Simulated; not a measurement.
# Quasiparticle gap of KLaMgWO6 (F-43m)

Wanted: the gap of KLaMgWO6 (F-43m) with a many-body correction, and the time that it takes.

Main program and level: unnamed code; HSE06, then G0W0 on it, plane waves, PAW.

## Step 1: The structure

It takes space group F-43m (No. 216, cubic). The conventional cell has a = 7.993 Å, b = 7.993 Å, c = 7.993 Å, α = 90.00°, β = 90.00°, γ = 90.00°. Nearest to K lie 12 O at 2.83 Å. La has 12 O at 2.83 Å nearest. Nearest to Mg lie 6 O at 2.06 Å. W has 6 O at 1.94 Å nearest. O has 1 W at 1.94 Å and 1 Mg at 2.06 Å and 2 La at 2.83 Å and 2 K at 2.83 Å nearest. Farther neighbours and most contacts between anions are not listed.

The cell and positions are those that the Materials Project relaxed with its own functionals (PBE, PBE+U or r2SCAN), kept fixed. Spin-orbit coupling is left out unless a step names it.

The logs state that the PAW files were generated under PBE.

## Step 2: The starting point: HSE06

HSE06 mixes in a quarter of exact exchange at short range.

This step: DFT, HSE06, plane waves, PAW; PAW set soft_1.

File input.yaml:

```yaml
crystal:
  lattice:
    - [0.0, 3.99643456, 3.99643456]
    - [3.99643456, 0.0, 3.99643456]
    - [3.99643456, 3.99643456, 0.0]
  atoms:
    - { symbol: K, position: [0.75, 0.75, 0.75] }
    - { symbol: La, position: [0.25, 0.25, 0.25] }
    - { symbol: Mg, position: [0.0, 0.0, 0.0] }
    - { symbol: W, position: [0.5, 0.5, 0.5] }
    - { symbol: O, position: [0.74286857, 0.25713143, 0.25713143] }
    - { symbol: O, position: [0.25713143, 0.74286857, 0.74286857] }
    - { symbol: O, position: [0.74286857, 0.74286857, 0.25713143] }
    - { symbol: O, position: [0.25713143, 0.25713143, 0.74286857] }
    - { symbol: O, position: [0.25713143, 0.74286857, 0.25713143] }
    - { symbol: O, position: [0.74286857, 0.25713143, 0.74286857] }
kpoints:
  mp_grid: { grid: [4, 4, 4] }
  band_path:
    path:
      - [0.0, 0.0, 0.0]
      - [-0.5, -0.5, 0.0]
      - [-0.375, -0.375, 0.25]
      - [-0.375, 0.0, 0.375]
      - [0.0, 0.0, 0.5]
      - [-0.5, -0.25, 0.25]
    npoints: 1
hamiltonian:
  xc: hse06
  pseudopotentials: { kind: paw, paw: { folder: soft_1 } }
scf:
  occupations: { method: fixed }
  n_extra_bands: 7
output:
  eigenvalues: true
  write_density: true
  write_potential: true
  elf: true
  volumetric_format: npy
```

Command:

```console
$ dft run input.yaml --threads 2 --pin off --max-ram 92160MiB --backend cuda --events-out ev --progress --plain --runs-dir out --devices 1 --max-vram 13GiB
```

Numbers of over 12 decimals in the logs are rounded to 6 here.

The program printed:

```text
scf.n_extra_bands = 7 over 40 filled bands (N_el = 80.0): the run solves 47 bands
GPUs: using 1 of 1 available (devices: 1).
Engine: dft, x86_64-unknown-linux-gnu
Pseudopotentials: kind: paw
Pseudopotential: K, paw, valence charge 9, recommended cutoff 420 eV (normal), soft_1/K.paw
Pseudopotential: La, paw, valence charge 11, recommended cutoff 420 eV (normal), soft_1/La.paw
Pseudopotential: Mg, paw, valence charge 10, recommended cutoff 420 eV (normal), soft_1/Mg.paw
Pseudopotential: W, paw, valence charge 14, recommended cutoff 420 eV (normal), soft_1/W.paw
Pseudopotential: O, paw, valence charge 6, recommended cutoff 420 eV (normal), soft_1/O.paw
Functional definition: HSE06
  parameter a = 0.25
  parameter omega = 0.11/bohr
  exchange = pbe_x - a*pbe_x_sr(omega) + a*exact_x_sr(omega)
  correlation = pbe_c
davidson cushion auto → on  (no smearing: the cushion is to keep the highest requested band from converging to the state above it; pin scf.eigensolver.cushion to override)
device memory: the entry about to start is reckoned to put 1.8 GiB on a device that reports 41.2 GiB free (of which the cap on the GPU budget leaves the run 13.0 GiB)
GPU FFT provider: cuFFT
GPU libraries: cuBLAS 13.8.2, cuFFT 12.4.0, cuSOLVER 12.3.4
Crystal: 10 atoms, lattice volume = 127.658 Å³
Basis set: ecut = 420 eV, 2445 PW (Γ)
Bands: 47, of which v1, the nominal top of the filled ones, is band 40 counted from 1 (39 counted from 0)
Symmetry: 24 space group operations
Space group: F-43m (ITA 216), of the structure as read, at distance tolerance 5.0e-5 Å
k-points: 8 of 64 (time reversal used)
Non-local potential: K, projectors of the file, l = 0: 3, l = 1: 2, l = 2: 2
Non-local potential: La, projectors of the file, l = 0: 3, l = 1: 2, l = 2: 2, l = 3: 3
Non-local potential: Mg, projectors of the file, l = 0: 3, l = 1: 2, l = 2: 1
Non-local potential: W, projectors of the file, l = 0: 3, l = 1: 2, l = 2: 2, l = 3: 1
Non-local potential: O, projectors of the file, l = 0: 2, l = 1: 2, l = 2: 1
PAW form: soft (Blöchl's): semilocal exchange-correlation on the pseudo side does not see the compensation charge
PAW frozen core: K, regenerated for the run's functional, and the local potential with it (the file was generated under x = pbe(κ = 0.804, μ = 0.219515), c = pbe(β = 0.066725))
PAW frozen core: La, regenerated for the run's functional, and the local potential with it (the file was generated under x = pbe(κ = 0.804, μ = 0.219515), c = pbe(β = 0.066725))
PAW frozen core: Mg, regenerated for the run's functional, and the local potential with it (the file was generated under x = pbe(κ = 0.804, μ = 0.219515), c = pbe(β = 0.066725))
PAW frozen core: W, regenerated for the run's functional, and the local potential with it (the file was generated under x = pbe(κ = 0.804, μ = 0.219515), c = pbe(β = 0.066725))
PAW frozen core: O, regenerated for the run's functional, and the local potential with it (the file was generated under x = pbe(κ = 0.804, μ = 0.219515), c = pbe(β = 0.066725))
PAW one-centre angular grid: K, 110 points (default); XC on 64 Gauss nodes
PAW one-centre angular grid: La, 590 points (default); XC on 64 Gauss nodes
PAW one-centre angular grid: Mg, 110 points (default); XC on 96 Gauss nodes
PAW one-centre angular grid: W, 590 points (default); XC on 64 Gauss nodes
PAW one-centre angular grid: O, 110 points (default); XC on 96 Gauss nodes
Initial density: superposition of atomic densities (chi_scale 0.1, normalization cell, long waves kept (reshape's long-wave potential 0.01 eV rms))
Initial wavefunctions: pseudopotential atomic-orbital guess
GPU buffer pool allocated for 64000 grid points (all kernels)
GPU transforms: local potential and band sums: pruned to the plane-wave sphere, on 40×40×40
Functional: x = pbe(κ = 0.804, μ = 0.219515), c = pbe(β = 0.066725), warm-up for x = pbe(κ = 0.804, μ = 0.219515) + 0.25 (exact − pbe) at short range (hse, ω = 0.207870 Å⁻¹), c = pbe(β = 0.066725); HSE06 as pw.x's `hse` composes it (authors' and Libxc's form: `xc: wpbeh`)
SCF iter   1: F=—  HF=-23517.570866 eV  |F-HF|=—  |Δ(HF+E_count)|=         —  Δρ=8.27e-2  dr2=1.75e1  ethr=1.00e-1  ⟨swp⟩=3.0  Hψ=1076  notcnv=0
preconditioner: auto → none  [insulator: Δε(μ)=1.792 eV  Ē_g=9.443 eV  n_scr=26 (ndim 8)  ℏωp=25.5 eV  f_vac=0.000]
SCF iter   2: F=—  HF=-23517.177850 eV  |F-HF|=—  |Δ(HF+E_count)|=   3.93e-1  Δρ=9.27e-2  dr2=2.21e1  ethr=2.19e-2  ⟨swp⟩=4.9  Hψ=1163  notcnv=0
iter 3 solved again at ethr=1.21e-3 eV; its pass at ethr=2.19e-2 eV (dr2=9.67e-1 eV) is discarded
SCF iter   3: F=—  HF=-23513.597708 eV  |F-HF|=—  |Δ(HF+E_count)|=    3.58e0  Δρ=2.67e-2  dr2=9.78e-1  ethr=1.21e-3  ⟨swp⟩=3.8  Hψ=1783  notcnv=0
SCF iter   4: F=—  HF=-23513.532317 eV  |F-HF|=—  |Δ(HF+E_count)|=   6.54e-2  Δρ=1.18e-2  dr2=8.29e-2  ethr=1.21e-3  ⟨swp⟩=3.1  Hψ=896  notcnv=0
SCF iter   5: F=—  HF=-23513.559822 eV  |F-HF|=—  |Δ(HF+E_count)|=   2.75e-2  Δρ=4.28e-3  dr2=2.86e-2  ethr=1.04e-4  ⟨swp⟩=4.1  Hψ=1041  notcnv=0
SCF iter   6: F=—  HF=-23513.558752 eV  |F-HF|=—  |Δ(HF+E_count)|=   1.07e-3  Δρ=9.40e-4  dr2=1.06e-3  ethr=3.57e-5  ⟨swp⟩=3.0  Hψ=906  notcnv=0
SCF iter   7: F=-23513.559273 eV  HF=-23513.559271 eV  |F-HF|=2.93e-6  |Δ(HF+E_count)|=   5.19e-4  Δρ=2.53e-4  dr2=6.59e-5  ethr=1.32e-6  ⟨swp⟩=4.2  Hψ=1118  notcnv=0
SCF 1 stopped early in 7 iterations: F = -23513.559273 eV  dr2 = 6.59e-5
  greatest PAW one-centre occupation: 1.000 electrons in one spin orbital (limit 2), on the Mg atom at site 2 (counted from 0), in its partial waves of l = 0
device memory: the entry about to start is reckoned to put 2.3 GiB on a device that reports 49.2 GiB free (of which the cap on the GPU budget leaves the run 13.0 GiB)
GPU FFT provider: cuFFT
GPU libraries: cuBLAS 13.8.2, cuFFT 12.4.0, cuSOLVER 12.3.4
Initial density: handed on by an earlier stage of this run
Initial wavefunctions: those handed on with the density
GPU buffer pool allocated for 64000 grid points (all kernels)
GPU transforms: local potential and band sums: pruned to the plane-wave sphere, on 40×40×40
Functional: x = pbe(κ = 0.804, μ = 0.219515) + 0.25 (exact − pbe) at short range (hse, ω = 0.207870 Å⁻¹), c = pbe(β = 0.066725); HSE06 as pw.x's `hse` composes it (authors' and Libxc's form: `xc: wpbeh`)
Exchange kernel: α = 0.2500, screened, ω = 0.2079 Å⁻¹, Wigner–Seitz truncation, v(0) = 1046.2490 eV·Å³, q-mesh 4×4×4, nearest image of the exchange supercell L = 22.61 Å, pair-density grid 24×24×24, without the augmentation charges, whose exchange is taken in its separable form by FFT convolution over the k-point mesh (sized by the pseudopotential files, 32×32×32 at the most), smooth part of the exact exchange by density-matrix convolution in up to 4.58 GiB of GPU memory as planned if the GPU has room (build and FFT work areas not counted)
Frozen-core exchange: fock
SCF iter   1: F=—  HF=-23518.679663 eV  |F-HF|=—  |Δ(HF+E_count)|=         —  Δρ=1.34e-2  dr2=4.28e-1  ethr=8.24e-7  ⟨swp⟩=11.8  Hψ=2431  notcnv=0
preconditioner: auto → none  [insulator: Δε(μ)=4.454 eV  Ē_g=14.095 eV  n_scr=26 (ndim 8)  ℏωp=25.5 eV  f_vac=0.002]
SCF iter   2: F=—  HF=-23518.571966 eV  |F-HF|=—  |Δ(HF+E_count)|=   1.08e-1  Δρ=5.53e-3  dr2=7.61e-2  ethr=8.24e-7  ⟨swp⟩=7.0  Hψ=1747  notcnv=0  defer=45
[...]
SCF iter   4: F=—  HF=-23518.594765 eV  |F-HF|=—  |Δ(HF+E_count)|=   3.73e-3  Δρ=5.61e-4  dr2=1.00e-3  ethr=8.24e-7  ⟨swp⟩=5.0  Hψ=1401  notcnv=0
SCF iter   5: F=—  HF=-23518.597148 eV  |F-HF|=—  |Δ(HF+E_count)|=   2.38e-3  Δρ=7.41e-4  dr2=1.06e-3  ethr=8.24e-7  ⟨swp⟩=5.8  Hψ=1288  notcnv=0
SCF iter   6: F=—  HF=-23518.596925 eV  |F-HF|=—  |Δ(HF+E_count)|=   2.23e-4  Δρ=2.32e-4  dr2=1.67e-4  ethr=8.24e-7  ⟨swp⟩=4.0  Hψ=928  notcnv=0
SCF iter   7: F=-23518.596879 eV  HF=-23518.596892 eV  |F-HF|=1.36e-5  |Δ(HF+E_count)|=   3.30e-5  Δρ=7.77e-5  dr2=2.82e-5  ethr=1.91e-7  ⟨swp⟩=3.6  Hψ=901  notcnv=0
SCF 2 stopped early in 7 iterations: F = -23518.596879 eV  dr2 = 2.82e-5
  greatest PAW one-centre occupation: 1.000 electrons in one spin orbital (limit 2), on the W atom at site 3 (counted from 0), in its partial waves of l = 0
hybrid outer 1: dexx = +5.249e-2 eV, tail = 2.37e-4 eV
GPU FFT provider: cuFFT
GPU libraries: cuBLAS 13.8.2, cuFFT 12.4.0, cuSOLVER 12.3.4
GPU buffer pool allocated for 64000 grid points (all kernels)
GPU transforms: local potential and band sums: pruned to the plane-wave sphere, on 40×40×40
Exchange kernel: α = 0.2500, screened, ω = 0.2079 Å⁻¹, Wigner–Seitz truncation, v(0) = 1046.2490 eV·Å³, q-mesh 4×4×4, nearest image of the exchange supercell L = 22.61 Å, pair-density grid 24×24×24, without the augmentation charges, whose exchange is taken in its separable form by FFT convolution over the k-point mesh (sized by the pseudopotential files, 32×32×32 at the most), smooth part of the exact exchange by density-matrix convolution in up to 4.58 GiB of GPU memory as planned if the GPU has room (build and FFT work areas not counted)
Frozen-core exchange: fock
SCF iter   1: F=—  HF=-23518.595025 eV  |F-HF|=—  |Δ(HF+E_count)|=         —  Δρ=2.48e-4  dr2=1.21e-4  ethr=1.48e-6  ⟨swp⟩=5.1  Hψ=951  notcnv=0
preconditioner: auto → none  [insulator: Δε(μ)=3.982 eV  Ē_g=13.410 eV  n_scr=26 (ndim 8)  ℏωp=25.5 eV  f_vac=0.004]
iter 2 solved again at ethr=1.12e-9 eV; its pass at ethr=1.49e-7 eV (dr2=8.93e-7 eV) is discarded
SCF iter   2: F=—  HF=-23518.594996 eV  |F-HF|=—  |Δ(HF+E_count)|=   2.83e-5  Δρ=3.92e-5  dr2=1.80e-6  ethr=1.12e-9  ⟨swp⟩=5.0  Hψ=2250  notcnv=0
eigensolver tolerance schedule calibrated: the retry pair's looser diagonalisation under-reported the residual by θ = 0.24 (0.11/decade); ethr = c·dr2/N_el runs at the constant in force after the calibration composes with the one it found (an armed cap, an earlier calibration), c = 7.7e-2
SCF iter   3: F=—  HF=-23518.595001 eV  |F-HF|=—  |Δ(HF+E_count)|=   4.92e-6  Δρ=1.51e-5  dr2=3.45e-7  ethr=1.12e-9  ⟨swp⟩=7.4  Hψ=1313  notcnv=0
SCF iter   4: F=—  HF=-23518.595001 eV  |F-HF|=—  |Δ(HF+E_count)|=   9.33e-8  Δρ=6.86e-6  dr2=1.46e-7  ethr=2.99e-10  ⟨swp⟩=4.2  Hψ=973  notcnv=0
SCF iter   5: F=-23518.595001 eV  HF=-23518.595001 eV  |F-HF|=8.51e-10  |Δ(HF+E_count)|=   3.21e-8  Δρ=9.07e-7  dr2=1.84e-8  ethr=1.06e-10  ⟨swp⟩=4.0  Hψ=941  notcnv=0
SCF 3 converged in 5 iterations: F = -23518.595001 eV  dr2 = 1.84e-8
hybrid outer 2: dexx = +5.749e-6 eV, tail = 8.86e-8 eV, Δε = 1.43e-2 eV (about 4.02e-4 eV left of the loop's levels)
the search or the solves at the SCF's close seem to have found levels that the self-consistency loop had missed (the run counts 3). By its estimate they hold under 1e-12 electrons; where the run keeps them, the occupations were computed again with them
device memory: the entry about to start is reckoned to put 1.0 GiB on a device that reports 49.8 GiB free (of which the cap on the GPU budget leaves the run 13.0 GiB)
NSCF: frozen V_eff on 6 k-points
hybrid SCF converged: 2 outer / 12 inner (+7 warm-up), last move |dexx| = 5.75e-6 eV, tail = 8.86e-8 eV
Stability not checked: this state was not tested for a lower state beside it, because the functional holds exact exchange (a hybrid, or Hartree-Fock), whose exchange loop this test does not read (fock_operator; see scf.lower_state_search)
Free energy (F): -23518.595001 eV
Frozen-core exchange: fock
Harris-Foulkes:  -23518.595001 eV  (|F-HF|=8.51e-10)
Internal energy: -23518.595001 eV  (E = F + TS)
E sigma→0 (E₀):  -23518.595001 eV
Fermi energy:    8.061726 eV
--- Per-component energies (eV) ---
  E_band       = -758.675958
  E_kinetic    = 1939.848977
  E_local      = -5227.874288  (includes V_loc(G=0)·N_el)
  E_nonlocal   = 574.099522
  E_hartree    = 1907.258437
  E_xc         = -803.775864
  E_vxc        = -896.030411  (∫ρ·V_xc dr)
  E_exx        = -254.164741  (= α·E_x^exact, valence–valence)
  E_paw        = -16000.552686  (= ΣΔE_a)
  E_vpaw       = -454.910317  (= ΣTr[D̂ρ^β])
  E_aug_tail   = 0.004711  (compensation charges beyond the density's cutoff)
  E_ewald      = -5650.010765
  E_core_change = -3.428304  (= ΣΔE_core)
  E_smearing   = -0.000000  (= −TS)
  E_closure    = 0.000000  (closes the sum)
  Σ components = -23518.595001   (vs F -23518.595001, Δ=-3.64e-12)
--- Band table (eV; the first three rows and the last of 8) ---
  k-point 0: bands = [... 36 lower, 7.5411, 8.0617, 8.0617, 8.0617, 12.1659, 12.1659, 12.1659, 13.8119, ... 3 higher]
  k-point 1: bands = [... 36 lower, 7.4112, 7.7422, 7.7422, 7.8991, 12.4017, 12.4596, 12.4596, 14.1483, ... 3 higher]
  k-point 2: bands = [... 36 lower, 7.2017, 7.4403, 7.4403, 7.6773, 12.6169, 12.6477, 12.6477, 14.2067, ... 3 higher]
  k-point 7: bands = [... 36 lower, 6.8355, 6.8419, 7.4331, 7.6613, 12.6527, 12.6901, 13.3550, 14.1866, ... 3 higher]
```

It took 32 s on 1 × NVIDIA H100 80GB HBM3 (shared by 6 runs) with 2 threads of AMD EPYC 7R13 (Zen 3), shared host; peak memory 1.4 GiB; 44 s of CPU time.

Numbers from this step:

| Property | Result |
| --- | --- |
| gap | 3.989 eV |
| valence top at | Γ |
| conduction bottom at | X |
| least direct gap | 4.036 eV |
| exact-exchange fraction | 0.25 |

Over mesh and listed points the gap is 3.989 eV, from k = Γ to k = (-0.500, -0.500, 0.000). The least direct gap found is 4.036 eV, at k = (-0.500, -0.500, 0.000).

Electrostatic potential energy in the ac plane of the conventional cell at fractional y = 0.000, with atoms of Mg and W and O within 0.2 Å of it. With pseudopotentials it is smooth inside the atoms' cores, unlike the true potential.

Values in eV, 12 rows by 16 columns, each cell a mean:
```
-33  -6  10 -10 -20  -2 -12 -35 -37 -22   2 -16 -17   7   3 -28
  6  11  13  14  13  13   8  -4  -8   5  12  13  14  14  12   8
-25   3  14  13  13  14   9 -24 -31  -1  14  13  13  14  11 -19
-24   3  14  13  13  14  12 -10 -15   7  14  13  13  14  10 -18
-13   0  10  11  11  13  11   4   1   9  13  12  10  12   4 -10
-38 -27  -2 -25 -26   3   0 -37 -40 -13   8 -18 -30  -8 -16 -38
-37 -22   2 -16 -17   7   3 -28 -33  -6  10 -10 -20  -2 -12 -35
 -8   5  12  13  14  14  12   8   6  11  13  14  13  13   8  -4
-31  -1  14  13  13  14  11 -19 -25   3  14  13  13  14   9 -24
-15   7  14  13  13  14  10 -18 -24   3  14  13  13  14  12 -10
  1   9  13  12  10  12   4 -10 -13   0  10  11  11  13  11   4
-40 -13   8 -18 -30  -8 -16 -38 -38 -27  -2 -25 -26   3   0 -37
```
Columns run along a (8.0 Å; values clipped at the 3rd and 97th percentile), rows up along c (8.0 Å), edges of the conventional cell, whose origin can differ from the input's. Atoms in or near the plane, at fractional coordinates: Mg at (0.00, 0.00), Mg at (0.50, 0.50), W at (0.50, 0.00), W at (0.00, 0.50), O at (0.26, 0.00), O at (0.76, 0.50), O at (0.74, 0.00), O at (0.24, 0.50), O at (0.00, 0.26), O at (0.50, 0.76), O at (0.50, 0.24), O at (0.00, 0.74).

ELF in the ac plane of the conventional cell at fractional y = 0.000, with atoms of Mg and W and O within 0.2 Å of it. It is the smooth field of the valence electrons, not physical close to the nuclei.

Ten even steps from '0' (0.01) to '9' (0.81), each cell a mean:
```
2317978846658468799323
2105999723675258997202
3311466312443225662023
9851011137888511110279
8983000169869830001699
5984000169769840001697
8972000049999720001588
7631243115776202431256
5313788510111027885224
7736999831332169998358
3757858932213179668475
5846879932323179788466
7525899720221059997236
4322566202333114663124
8851111027998510111378
6983000169989830001698
6984000169759840001697
9972000158889720000499
7620243125676312431157
1102788522453137885101
3216999835877369998313
1317966847537578589322
```
Columns run along a (8.0 Å), rows up along c (8.0 Å), edges of the conventional cell, whose origin can differ from the input's. Atoms in or near the plane, at fractional coordinates: Mg at (0.00, 0.00), Mg at (0.50, 0.50), W at (0.50, 0.00), W at (0.00, 0.50), O at (0.26, 0.00), O at (0.76, 0.50), O at (0.74, 0.00), O at (0.24, 0.50), O at (0.00, 0.26), O at (0.50, 0.76), O at (0.50, 0.24), O at (0.00, 0.74).

(Continued in part 2 of 2.)

[Paths, hosts, dates, memory and timing lines, banners, echoed tables and standing remarks are left out of the program output.]

[Logs are printed without paths, hosts, clocks, repeated set-up lines and the standing remarks that a program may print on its own settings, such as how far it seeks lower states.]

[Runs of the session that timed out or met a known fault of the program may be left out.]

[Cells called generated may have been cut or substituted from an entry of the Crystallography Open Database or the Materials Project.]

[Hosts, paths, dates, database ids (printed as entryN), source tags and the programs' standing remarks are cut or masked in the printed files.]

[Where an RPA ε∞ is given, it is that of the G0W0 mesh and is not shown converged in it. Names of k-points follow the symmetry that the program found, which can be lower than the space group named. Band edges on a path are those of the sampled points; other points can move an edge, and change direct to indirect where valleys lie close.]

[Hybrid gaps are those of their k-mesh and are not shown converged in it.]
